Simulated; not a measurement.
# LiFeP: parallel and opposed starts

A self-consistent run ends on one state, which hangs on the start. Several orders of LiFeP are therefore started and their energies compared.

Calculated with an electronic-structure code; PBE; plane-wave spin-polarised DFT, collinear, PAW, self-consistent single point; PAW set soft_1.

Report form: the programs' logs are mostly left out.

## (1) The starting structure

The structure is tetragonal, space group P4/nmm (No. 129). Conventional cell: a = 3.667 Å, b = 3.667 Å, c = 5.829 Å, α = 90.00°, β = 90.00°, γ = 90.00°. Nearest to Li lie 5 P at 2.63 to 2.72 Å and 4 Fe at 2.72 Å. Nearest to Fe lie 4 P at 2.19 Å and 4 Fe at 2.59 Å and 4 Li at 2.72 Å. Nearest to P lie 4 Fe at 2.19 Å and 5 Li at 2.63 to 2.72 Å. Farther neighbours are not listed.

## (2) Order 1, typed as ferro ++

A self-consistent run from these starting moments shows which magnetic state they lead to.

All moments start parallel, the simplest order.

input.yaml reads:

```yaml
crystal:
  lattice:
    - [3.6669254, 0.0, 0.0]
    - [0.0, 3.6669254, 0.0]
    - [0.0, 0.0, 5.82930352]
  atoms:
    - { symbol: Li, position: [0.0, 0.5, 0.65453739] }
    - { symbol: Li, position: [0.5, 0.0, 0.34546261] }
    - { symbol: Fe, position: [0.0, 0.0, 0.0], spin: 2.8 }
    - { symbol: Fe, position: [0.5, 0.5, 0.0], spin: 2.8 }
    - { symbol: P, position: [0.5, 0.0, 0.79578922] }
    - { symbol: P, position: [0.0, 0.5, 0.20421078] }
magnetization:
  spin_polarized: true
kpoints:
  mp_grid: { grid: [8, 8, 8] }
hamiltonian:
  xc: pbe
  pseudopotentials: { kind: paw, paw: { folder: soft_1 } }
scf:
  occupations: { method: fermi_dirac, width: 0.05 }
  lower_state_search: "off"
checkpoint:
  write: ground.run
  compress: false
  write_wavefunctions: false
  write_every: 100000
```

Launch:

```
$ dft run input.yaml --threads 4 --pin off --max-ram 15360MiB --backend cpu --events-out ev --progress --plain --runs-dir out
```

Run time: 10 s. Hardware: 4 threads of Arm Neoverse V2, shared host; peak memory 0.53 GiB; 38 s of CPU time.

The site moment vanishes on all atoms.

The run ends non-magnetic by the rule used here (no moment over 0.15 μB; the largest is 0.000).

## (3) Run 2 (antiferro +−)

Opposed moments come next; the k mesh has the same density, so that energies compare.

Edit input.yaml of step 2 so:

```diff
@@ -9,3 +9,3 @@
     - { symbol: Fe, position: [0.0, 0.0, 0.0], spin: 2.8 }
-    - { symbol: Fe, position: [0.5, 0.5, 0.0], spin: 2.8 }
+    - { symbol: Fe, position: [0.5, 0.5, 0.0], spin: -2.8 }
     - { symbol: P, position: [0.5, 0.0, 0.79578922] }
```

Wall time 23 s (4 threads); peak memory 0.53 GiB.

The site moment vanishes on all atoms.

The run ends non-magnetic by the rule used here (no moment over 0.15 μB; the largest is 0.000).

## (4) Start 3: antiferro q=(1/2,1/2,1/2) +−+−

Wavevectors q are in fractions of the reciprocal vectors of the first cell as typed.

The cell is doubled to 12 atoms to hold this order.

input.yaml, the sections that differ from step 3:

```yaml
crystal:
  lattice:
    - [7.3338508, 0.0, 0.0]
    - [3.6669254, 3.6669254, 0.0]
    - [3.6669254, 0.0, 5.82930352]
  atoms:
    - { symbol: Li, position: [0.422731305, 0.5, 0.65453739] }
    - { symbol: Li, position: [0.922731305, 0.5, 0.65453739] }
    - { symbol: Li, position: [0.077268695, 0.0, 0.34546261] }
    - { symbol: Li, position: [0.577268695, 0.0, 0.34546261] }
    - { symbol: Fe, position: [0.0, 0.0, 0.0], spin: 2.8 }
    - { symbol: Fe, position: [0.5, 0.0, 0.0], spin: -2.8 }
    - { symbol: Fe, position: [0.0, 0.5, 0.0], spin: 2.8 }
    - { symbol: Fe, position: [0.5, 0.5, 0.0], spin: -2.8 }
    - { symbol: P, position: [0.85210539, 0.0, 0.79578922] }
    - { symbol: P, position: [0.35210539, 0.0, 0.79578922] }
    - { symbol: P, position: [0.64789461, 0.5, 0.20421078] }
    - { symbol: P, position: [0.14789461, 0.5, 0.20421078] }
kpoints:
  mp_grid: { grid: [4, 8, 8] }
# magnetization, hamiltonian, scf, checkpoint: as in step 3
```

The job ended after 18 s (4 threads; peak memory 1 GiB).

Site moment by atom:

```csv
atom,site moment (μB)
Li1,0.0000
Li2,0.0000
Li3,0.0000
Li4,0.0000
Fe5,-0.0001
Fe6,0.0001
Fe7,-0.0001
Fe8,0.0001
P9,0.0000
P10,0.0000
P11,0.0000
P12,0.0000
```

The run ends non-magnetic by the rule used here (no moment over 0.15 μB; the largest is 0.000).

## (5) Start 4: antiferro q=(0,0,1/2) +−−+

This order needs a doubled cell of 12 atoms.

This run holds the same structure in another cell (a 7.334 → 3.667 Å, b 5.186 → 3.667 Å, c 6.887 → 11.659 Å, α 67.9 → 90.0°, β 57.8 → 90.0°, γ 45.0 → 90.0°).

input.yaml, the sections that differ from step 4:

```yaml
crystal:
  lattice:
    - [3.6669254, 0.0, 0.0]
    - [0.0, 3.6669254, 0.0]
    - [0.0, 0.0, 11.65860704]
  atoms:
    - { symbol: Li, position: [0.0, 0.5, 0.327268695] }
    - { symbol: Li, position: [0.0, 0.5, 0.827268695] }
    - { symbol: Li, position: [0.5, 0.0, 0.172731305] }
    - { symbol: Li, position: [0.5, 0.0, 0.672731305] }
    - { symbol: Fe, position: [0.0, 0.0, 0.0], spin: 2.8 }
    - { symbol: Fe, position: [0.0, 0.0, 0.5], spin: -2.8 }
    - { symbol: Fe, position: [0.5, 0.5, 0.0], spin: -2.8 }
    - { symbol: Fe, position: [0.5, 0.5, 0.5], spin: 2.8 }
    - { symbol: P, position: [0.5, 0.0, 0.39789461] }
    - { symbol: P, position: [0.5, 0.0, 0.89789461] }
    - { symbol: P, position: [0.0, 0.5, 0.10210539] }
    - { symbol: P, position: [0.0, 0.5, 0.60210539] }
kpoints:
  mp_grid: { grid: [8, 8, 4] }
# magnetization, hamiltonian, scf, checkpoint: as in step 4
```

Elapsed: 15 s, on 4 threads; peak memory 0.89 GiB.

The run ends non-magnetic by the rule used here (no moment over 0.15 μB; the largest is 0.000).

## (6) Outcome

```yaml
lowest_state_found: non-magnetic
starts_that_kept_a_moment: 0 of 4
```

None of the 4 starts keeps a moment, so these runs find no magnetism at this level; orders in larger cells may still exist. The runs' energies spread over 0.0049 meV an atom.

What this leaves open: Only free energies at a smearing of 0.05 eV are compared; with states at the Fermi level the differences shift at zero width. Only 1 distinct end states were reached, which is no proof of the ground state: further patterns and wavevectors are not in the ranking. The cell is a computed entry of a database, at its computed volume; whether it is the phase that this substance takes at low temperature was not checked, so the results belong to this structure alone. The program's own search for lower states was off in the run that this rests on.

[Logs and program files are shortened in this print: banners, set-up blocks, solver, clock and traceback lines can be left out without a mark of their own.]

[Logs are printed without paths, hosts, clocks, repeated set-up lines and the standing remarks that a program may print on its own settings, such as how far it seeks lower states.]

[Hosts, paths, dates, database ids (printed as entryN), source tags and the programs' standing remarks are cut or masked in the printed files.]

[Where a cell is said to come from a database of computed structures, the database is the Materials Project.]
